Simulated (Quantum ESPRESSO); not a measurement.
# InP: the gap against the share of exact exchange

Aim: the gap of InP for a series of mixing parameters, and the slope.

Method: DFT PBE, scalar-relativistic, plane waves, PseudoDojo norm-conserving pseudopotentials, table sr-pbe-0.4.1-standard, in the first sound run; inputs show where later runs differ, in Quantum ESPRESSO 7.5.

The database entry behind the starting cell differs from later determinations by our own check (0.1 to 0.3 % short, probably kX units), so it need not match the best structure at ambient conditions.

## 1. The structure

Symmetry: F-43m, No. 216, cubic system. Conventional cell: a = 5.861 Å, b = 5.861 Å, c = 5.861 Å, α = 90.00°, β = 90.00°, γ = 90.00°. Nearest to In lie 4 P at 2.54 Å. Nearest to P lie 4 In at 2.54 Å. Farther neighbours are not listed.

## 2. Ground state

The semilocal ground state, on a finer mesh, as the point of departure.

scf.in

```
&CONTROL
  calculation = 'scf'
  prefix      = 'x'
  outdir      = './tmp'
  pseudo_dir  = './pseudo'
  tprnfor     = .true.
  tstress     = .true.
/
&SYSTEM
  ibrav       = 0
  nat         = 2
  ntyp        = 2
  ecutwfc     = 70.0
  occupations = 'fixed'
  nbnd        = 11
/
&ELECTRONS
  conv_thr         = 1.0d-12
  mixing_beta      = 0.7
  electron_maxstep = 100
/
ATOMIC_SPECIES
 In    114.8180  In.upf
 P      30.9738  P.upf
CELL_PARAMETERS angstrom
     0.000000000    2.930500000    2.930500000
     2.930500000    0.000000000    2.930500000
     2.930500000    2.930500000    0.000000000
ATOMIC_POSITIONS crystal
 In     0.000000000   0.000000000   0.000000000
 P      0.750000000   0.750000000   0.750000000
K_POINTS automatic
 8 8 8 0 0 0
```

Started as:

```sh
> OMP_NUM_THREADS=1 mpirun -n 4 pw.x -nk 4 -in scf.in > scf.out
```

What it wrote:

```text
Program PWSCF v.7.5

     This program is part of the open-source Quantum ESPRESSO suite
     for quantum simulation of materials; please cite
         "P. Giannozzi et al., J. Phys.:Condens. Matter 21 395502 (2009);
         "P. Giannozzi et al., J. Phys.:Condens. Matter 29 465901 (2017);
         "P. Giannozzi et al., J. Chem. Phys. 152 154105 (2020);
     in publications or presentations arising from this work. More details at

     Message from routine setup:
     using ibrav=0 with symmetry is DISCOURAGED, use correct ibrav instead

     G-vector sticks info
     --------------------
     sticks:   dense  smooth     PW     G-vecs:    dense   smooth      PW
     Sum        1177    1177    349                26813    26813    4285

     Using Slab Decomposition

     bravais-lattice index     =            0
     lattice parameter (alat)  =       7.8317  a.u.
     unit-cell volume          =     339.6658 (a.u.)^3
     number of atoms/cell      =            2
     number of atomic types    =            2
     number of electrons       =        18.00
     number of Kohn-Sham states=           11
     kinetic-energy cutoff     =      70.0000  Ry
     charge density cutoff     =     280.0000  Ry
     scf convergence threshold =      1.0E-12
     mixing beta               =       0.7000
     number of iterations used =            8  plain     mixing
     Exchange-correlation= PBE
                           (   1   4   3   4   0   0   0)

     celldm(1)=   7.831692  celldm(2)=   0.000000  celldm(3)=   0.000000
     celldm(4)=   0.000000  celldm(5)=   0.000000  celldm(6)=   0.000000

     crystal axes: (cart. coord. in units of alat)
               a(1) = (   0.000000   0.707107   0.707107 )
               a(2) = (   0.707107   0.000000   0.707107 )
               a(3) = (   0.707107   0.707107   0.000000 )

     reciprocal axes: (cart. coord. in units 2 pi/alat)
               b(1) = ( -0.707107  0.707107  0.707107 )
               b(2) = (  0.707107 -0.707107  0.707107 )
               b(3) = (  0.707107  0.707107 -0.707107 )

     PseudoPot. # 1 for In read from file:
     ./pseudo/In.upf
     Pseudo is Norm-conserving + core correction, Zval = 13.0
     Using radial grid of 1964 points,  6 beta functions with:
                l(1) =   0
                l(2) =   0
                l(3) =   1
                l(4) =   1
                l(5) =   2
                l(6) =   2

     PseudoPot. # 2 for P  read from file:
     ./pseudo/P.upf
     Pseudo is Norm-conserving + core correction, Zval =  5.0
     Using radial grid of 1298 points,  6 beta functions with:
                l(1) =   0
                l(2) =   0
                l(3) =   1
                l(4) =   1
                l(5) =   2
                l(6) =   2

     atomic species   valence    mass     pseudopotential
     In               13.00   114.81800     In( 1.00)
     P                 5.00    30.97380     P ( 1.00)

     24 Sym. Ops. (no inversion) found

   Cartesian axes

     site n.     atom                  positions (alat units)
         1        In     tau(   1) = (   0.0000000   0.0000000   0.0000000  )
         2        P      tau(   2) = (   1.0606602   1.0606602   1.0606602  )

     number of k points=    29
                       cart. coord. in units 2pi/alat
        k(    1) = (   0.0000000   0.0000000   0.0000000), wk =   0.0039062
        k(    2) = (   0.0883883   0.0883883  -0.0883883), wk =   0.0312500
        k(    3) = (   0.1767767   0.1767767  -0.1767767), wk =   0.0312500
        k(    4) = (   0.2651650   0.2651650  -0.2651650), wk =   0.0312500
        k(    5) = (  -0.3535534  -0.3535534   0.3535534), wk =   0.0156250
        k(    6) = (   0.1767767   0.0000000   0.0000000), wk =   0.0234375
        k(    7) = (   0.2651650   0.0883883  -0.0883883), wk =   0.0937500
        k(    8) = (   0.3535534   0.1767767  -0.1767767), wk =   0.0937500
        k(    9) = (  -0.2651650  -0.4419417   0.4419417), wk =   0.0937500
        k(   10) = (  -0.1767767  -0.3535534   0.3535534), wk =   0.0937500
        k(   11) = (  -0.0883883  -0.2651650   0.2651650), wk =   0.0937500
        k(   12) = (   0.0000000  -0.1767767   0.1767767), wk =   0.0468750
        k(   13) = (   0.3535534   0.0000000   0.0000000), wk =   0.0234375
        k(   14) = (   0.4419417   0.0883883  -0.0883883), wk =   0.0937500
        k(   15) = (  -0.1767767  -0.5303301   0.5303301), wk =   0.0937500
        k(   16) = (  -0.0883883  -0.4419417   0.4419417), wk =   0.0937500
[...]
k(   22) = (   0.3535534   0.1767767   0.0000000), wk =   0.0937500
        k(   23) = (  -0.2651650  -0.4419417   0.6187184), wk =   0.1875000
        k(   24) = (  -0.1767767  -0.3535534   0.5303301), wk =   0.0937500
        k(   25) = (  -0.1767767  -0.5303301   0.7071068), wk =   0.0937500
        k(   26) = (  -0.0883883  -0.4419417   0.6187184), wk =   0.1875000
        k(   27) = (   0.0000000  -0.3535534   0.5303301), wk =   0.0937500
        k(   28) = (  -0.7071068   0.1767767  -0.0000000), wk =   0.0468750
        k(   29) = (  -0.7071068   0.3535534   0.0000000), wk =   0.0234375

     Dense  grid:    26813 G-vectors     FFT dimensions: (  45,  45,  45)

     Initial potential from superposition of free atoms

     starting charge      17.9960, renormalised to      18.0000
     Starting wfcs are   13 randomized atomic wfcs

     per-process dynamical memory:    26.0 Mb

     Self-consistent Calculation

     iteration #  1     ecut=    70.00 Ry     beta= 0.70
     Davidson diagonalization with overlap
     ethr =  1.00E-02,  avg # of iterations =  3.7

     Threshold (ethr) on eigenvalues was too large:
     Diagonalizing with lowered threshold

     Davidson diagonalization with overlap
     ethr =  5.68E-04,  avg # of iterations =  1.9

     total energy              =    -146.75238901 Ry
     estimated scf accuracy    <       0.10435340 Ry

     iteration #  2     ecut=    70.00 Ry     beta= 0.70
     Davidson diagonalization with overlap
     ethr =  5.80E-04,  avg # of iterations =  2.4

     total energy              =    -146.78202328 Ry
     estimated scf accuracy    <       0.02932076 Ry

     iteration #  3     ecut=    70.00 Ry     beta= 0.70
     Davidson diagonalization with overlap
     ethr =  1.63E-04,  avg # of iterations =  2.2

     total energy              =    -146.78724507 Ry
     estimated scf accuracy    <       0.00059605 Ry

     iteration #  4     ecut=    70.00 Ry     beta= 0.70
     Davidson diagonalization with overlap
     ethr =  3.31E-06,  avg # of iterations =  6.8

     total energy              =    -146.78742891 Ry
     estimated scf accuracy    <       0.00019408 Ry

     iteration #  5     ecut=    70.00 Ry     beta= 0.70
     Davidson diagonalization with overlap
     ethr =  1.08E-06,  avg # of iterations =  2.6

     total energy              =    -146.78745842 Ry
     estimated scf accuracy    <       0.00000533 Ry

     iteration #  6     ecut=    70.00 Ry     beta= 0.70
     Davidson diagonalization with overlap
     ethr =  2.96E-08,  avg # of iterations =  4.1

     total energy              =    -146.78746108 Ry
     estimated scf accuracy    <       0.00000014 Ry

     iteration #  7     ecut=    70.00 Ry     beta= 0.70
     Davidson diagonalization with overlap
     ethr =  7.66E-10,  avg # of iterations =  4.0

     total energy              =    -146.78746118 Ry
     estimated scf accuracy    <       0.00000010 Ry

     iteration #  8     ecut=    70.00 Ry     beta= 0.70
     Davidson diagonalization with overlap
     ethr =  5.31E-10,  avg # of iterations =  2.0

     total energy              =    -146.78746120 Ry
     estimated scf accuracy    <          4.2E-10 Ry

     iteration #  9     ecut=    70.00 Ry     beta= 0.70
     Davidson diagonalization with overlap
     ethr =  2.35E-12,  avg # of iterations =  5.5

     total energy              =    -146.78746120 Ry
     estimated scf accuracy    <          1.4E-09 Ry

     iteration # 10     ecut=    70.00 Ry     beta= 0.70
     Davidson diagonalization with overlap
     ethr =  2.35E-12,  avg # of iterations =  3.4

     total energy              =    -146.78746120 Ry
     estimated scf accuracy    <          1.4E-11 Ry

     iteration # 11     ecut=    70.00 Ry     beta= 0.70
     Davidson diagonalization with overlap
     ethr =  1.00E-13,  avg # of iterations =  2.3

     total energy              =    -146.78746120 Ry
     estimated scf accuracy    <          1.9E-12 Ry

     iteration # 12     ecut=    70.00 Ry     beta= 0.70
     Davidson diagonalization with overlap
     ethr =  1.00E-13,  avg # of iterations =  1.0

     End of self-consistent calculation

          k = 0.0000 0.0000 0.0000 (  3383 PWs)   bands (ev):

    -7.0977  -7.0977  -7.0977  -6.9487  -6.9487  -4.3760   7.1419   7.1419
     7.1419   7.8532  11.2344

          k = 0.0884 0.0884-0.0884 (  3374 PWs)   bands (ev):

    -7.1161  -7.0903  -7.0903  -6.9486  -6.9486  -4.1983   5.6010   6.9561
     6.9561   8.7986  11.3915

          k = 0.1768 0.1768-0.1768 (  3371 PWs)   bands (ev):

    -7.1584  -7.0746  -7.0746  -6.9460  -6.9460  -3.7017   3.6993   6.5856
     6.5856   8.9387  11.9338

          k = 0.2652 0.2652-0.2652 (  3365 PWs)   bands (ev):

    -7.1982  -7.0629  -7.0629  -6.9392  -6.9392  -3.0369   2.1102   6.2837
     6.2837   8.7329  11.9984

          k =-0.3536-0.3536 0.3536 (  3354 PWs)   bands (ev):

    -7.2140  -7.0593  -7.0593  -6.9350  -6.9350  -2.6581   1.4117   6.1722
     6.1722   8.6413  11.9500

          k = 0.1768 0.0000 0.0000 (  3371 PWs)   bands (ev):

    -7.1298  -7.0831  -7.0831  -6.9547  -6.9436  -4.1396   5.5961   6.6266
     6.6266   9.3307  10.5985

          k = 0.2652 0.0884-0.0884 (  3372 PWs)   bands (ev):

    -7.1642  -7.0696  -7.0665  -6.9588  -6.9386  -3.7490   4.1696   6.2071
     6.2259   9.7571  10.7182

          k = 0.3536 0.1768-0.1768 (  3357 PWs)   bands (ev):

    -7.1988  -7.0594  -7.0530  -6.9553  -6.9334  -3.1256   2.5847   5.7305
     5.9388   9.5967  11.4297

          k =-0.2652-0.4419 0.4419 (  3355 PWs)   bands (ev):

    -7.2177  -7.0554  -7.0487  -6.9455  -6.9333  -2.5918   1.5707   5.3547
     5.9174   9.4746  11.5645

          k =-0.1768-0.3536 0.3536 (  3353 PWs)   bands (ev):

    -7.2114  -7.0560  -7.0525  -6.9419  -6.9391  -2.7250   1.8060   5.2310
     6.1443   9.5117  11.7395

          k =-0.0884-0.2652 0.2652 (  3372 PWs)   bands (ev):

    -7.1823  -7.0650  -7.0620  -6.9514  -6.9399  -3.3493   3.0811   5.4319
     6.5380   9.6538  11.9223

          k = 0.0000-0.1768 0.1768 (  3373 PWs)   bands (ev):

    -7.1439  -7.0819  -7.0750  -6.9528  -6.9438  -3.9137   4.5947   6.0660
     6.9058   9.4761  11.3083

          k = 0.3536 0.0000 0.0000 (  3359 PWs)   bands (ev):

    -7.1980  -7.0471  -7.0471  -6.9717  -6.9313  -3.4798   3.8051   5.7337
     5.7337   9.6300  10.2797

          k = 0.4419 0.0884-0.0884 (  3368 PWs)   bands (ev):

    -7.2267  -7.0344  -7.0302  -6.9762  -6.9259  -2.9563   2.7495   5.1293
     5.4297   9.6444  10.4976

          k =-0.1768-0.5303 0.5303 (  3351 PWs)   bands (ev):

    -7.2373  -7.0364  -7.0241  -6.9683  -6.9276  -2.3998   1.8208   4.4291
     5.4043   9.6989  11.5314

          k =-0.0884-0.4419 0.4419 (  3353 PWs)   bands (ev):

    -7.2295  -7.0443  -7.0289  -6.9548  -6.9388  -2.3058   1.6943   4.0612
     5.6635   9.8947  12.0635

          k = 0.0000-0.3536 0.3536 (  3378 PWs)   bands (ev):

[...]
k = 0.5303-0.0000 0.0000 (  3370 PWs)   bands (ev):

[...]
k =-0.0884-0.6187 0.6187 (  3351 PWs)   bands (ev):

[...]
k = 0.0000-0.5303 0.5303 (  3352 PWs)   bands (ev):

[...]
k =-0.7071 0.0000 0.0000 (  3338 PWs)   bands (ev):

[...]
k = 0.3536 0.1768 0.0000 (  3369 PWs)   bands (ev):

    -7.1960  -7.0554  -7.0491  -6.9637  -6.9336  -3.2891   3.2493   5.1635
     6.0763  10.3383  10.6866

          k =-0.2652-0.4419 0.6187 (  3361 PWs)   bands (ev):

    -7.2194  -7.0502  -7.0348  -6.9598  -6.9332  -2.6804   2.1503   4.5969
     5.6943  10.3499  11.3548

          k =-0.1768-0.3536 0.5303 (  3358 PWs)   bands (ev):

    -7.2279  -7.0496  -7.0299  -6.9538  -6.9357  -2.3417   1.5993   4.4508
     5.5115  10.3147  11.3309

          k =-0.1768-0.5303 0.7071 (  3352 PWs)   bands (ev):

    -7.2455  -7.0282  -7.0139  -6.9785  -6.9244  -2.4547   2.0573   4.5660
     5.0433  10.0270  10.4681

          k =-0.0884-0.4419 0.6187 (  3351 PWs)   bands (ev):

    -7.2458  -7.0353  -7.0087  -6.9703  -6.9308  -2.0778   1.6170   4.0273
     4.8879  10.3231  11.5515

          k = 0.0000-0.3536 0.5303 (  3344 PWs)   bands (ev):

    -7.2349  -7.0442  -7.0158  -6.9618  -6.9370  -2.2038   1.7558   3.9051
     5.1951  10.6164  11.9483

          k =-0.7071 0.1768-0.0000 (  3350 PWs)   bands (ev):

    -7.2647  -7.0147  -7.0021  -6.9823  -6.9219  -1.9675   1.4628   4.4892
     4.5015   9.8320  10.2457

          k =-0.7071 0.3536 0.0000 (  3380 PWs)   bands (ev):

    -7.2467  -7.0381  -7.0029  -6.9685  -6.9337  -1.9279   1.5432   4.1897
     4.2335  11.4393  11.5255

     highest occupied, lowest unoccupied level (ev):     7.1419    7.8532

!    total energy              =    -146.78746120 Ry
     estimated scf accuracy    <          2.1E-13 Ry

     The total energy is the sum of the following terms:
     one-electron contribution =     -49.66172096 Ry
     hartree contribution      =      36.82602282 Ry
     xc contribution           =     -44.23135886 Ry
     ewald contribution        =     -89.72040420 Ry

     convergence has been achieved in  12 iterations

     Forces acting on atoms (cartesian axes, Ry/au):

     atom    1 type  1   force =     0.00000000    0.00000000   -0.00000000
     atom    2 type  2   force =    -0.00000000    0.00000000    0.00000000

     Total force =     0.000000     Total SCF correction =     0.000000

     Computing stress (Cartesian axis) and pressure

          total   stress  (Ry/bohr**3)                   (kbar)     P=       34.03
   0.00023130   0.00000000   0.00000000           34.03        0.00        0.00
   0.00000000   0.00023130   0.00000000            0.00       34.03        0.00
   0.00000000   0.00000000   0.00023130            0.00        0.00       34.03

     Writing all to output data dir ./tmp/x.save/ :
     XML data file, charge density, pseudopotentials, collected wavefunctions

   JOB DONE.
```

The job ended after 8.2 s (4 MPI ranks of Arm Neoverse V2, shared host; peak memory 0.08 GiB).

Numbers from this step:

* free energy: -1997.1452 eV
* energy per atom: -998.5726 eV
* volume per atom: 25.17 Å³
* pressure: 3.403 GPa
* gap on the ground-state mesh: 0.7113 eV

At this level the gap is 0.71 eV on the k-mesh of the self-consistent run, which can miss the band edges.

(Part 1 of 3 ends here.)

[Launcher and loader lines and one remark on files are left out of these logs.]

[Logs are printed without paths, hosts, clocks, repeated set-up lines and the standing remarks that a program may print on its own settings, such as how far it seeks lower states.]

[Hosts, paths, dates, database ids (printed as entryN), source tags and the programs' standing remarks are cut or masked in the printed files.]
